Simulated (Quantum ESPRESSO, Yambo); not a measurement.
Related calculations, starting from MoS2 (P6_3/mmc).

The database entry behind the starting cell differs from later determinations by our own check (about 0.3 % long), so it need not match the best structure at ambient conditions.

```
Mo S
1.0
     3.16900    0.00000    0.00000
    -1.58450    2.74443    0.00000
     0.00000    0.00000   12.32400
Mo S
2 4
Direct
  0.33333 0.66667 0.25000
  0.66667 0.33333 0.75000
  0.33333 0.66667 0.62300
  0.66667 0.33333 0.12300
  0.33333 0.66667 0.87700
  0.66667 0.33333 0.37700
```

The cell and positions come from the Crystallography Open Database and are kept as given unless a step says otherwise.

Gaps on the mesh. One mesh (6×6×2), Godby-Needs plasmon pole, 184 bands in every cell; hydrostatic strain per length. Fractional positions are the same in all cells, though this structure has free coordinates, so these are clamped-ion slopes. Program: Yambo 5.3.0.

| run | strain (%) | PBE gap (eV) | G0W0 gap (eV) |
| --- | --- | --- | --- |
| -2 % | -2 | 0.836 | 1.197 |
| -1 % | -1 | 0.865 | 1.224 |
| +0 % | 0 | 0.889 | 1.244 |
| +2 % | 2 | 0.924 | 1.273 |

**Question.** Fit the last column against the strain by a parabola and predict the withheld run, +1 % (strain = 1). How good is the prediction?

A parabola y = a + b x + c x² by least squares on 4 rows; the slopes between neighbouring rows, +0.0262, +0.0208 and +0.0145 eV per %, show how far the series bends.

G0W0: 1.245 +0.01899 x −0.0023 x² eV, with an r.m.s. residual of 0.000 eV. It predicts 1.261 eV; the run gave 1.261 eV, a miss of +0.000 eV, 0 % of the range of the series. The prediction is good.

At zero strain the slopes are +22 (PBE) and +19 (G0W0) meV per %. A change of 1 % in length is 3 % in volume, so the volume deformation potential of this gap is 0.63 eV in G0W0.

Limits: not at the basis limit; no spin-orbit coupling; coarse k mesh.

Wall times in the study that this comes from, which may hold more runs than are used here (PBE, MoS2, 6 atoms, k-mesh 6×6×2, cutoff 72 Ry), on shared hosts:

| program | run | bands | hardware | runs | wall time |
| --- | --- | --- | --- | --- | --- |
| Quantum ESPRESSO's pw.x | SCF | – | 8 MPI ranks of Arm Neoverse V2 | 5 | 11 to 15 s each |
| Quantum ESPRESSO's pw.x | states at fixed density | 184 | 8 MPI ranks of Arm Neoverse V2 | 5 | 28 to 39 s each |

Each time is that of one step. Some steps read the files of earlier runs, which need not all be listed here.

[Paths, hosts, dates, memory and timing lines, banners, echoed tables and standing remarks are left out of the program output.]

[Logs are printed without paths, hosts, clocks, repeated set-up lines and the standing remarks that a program may print on its own settings, such as how far it seeks lower states.]

[Runs of the session that timed out or met a known fault of the program may be left out.]

[Hosts, paths, dates, database ids (printed as entryN), source tags and the programs' standing remarks are cut or masked in the printed files.]

[This study's Quantum ESPRESSO runs used version 7.5.]
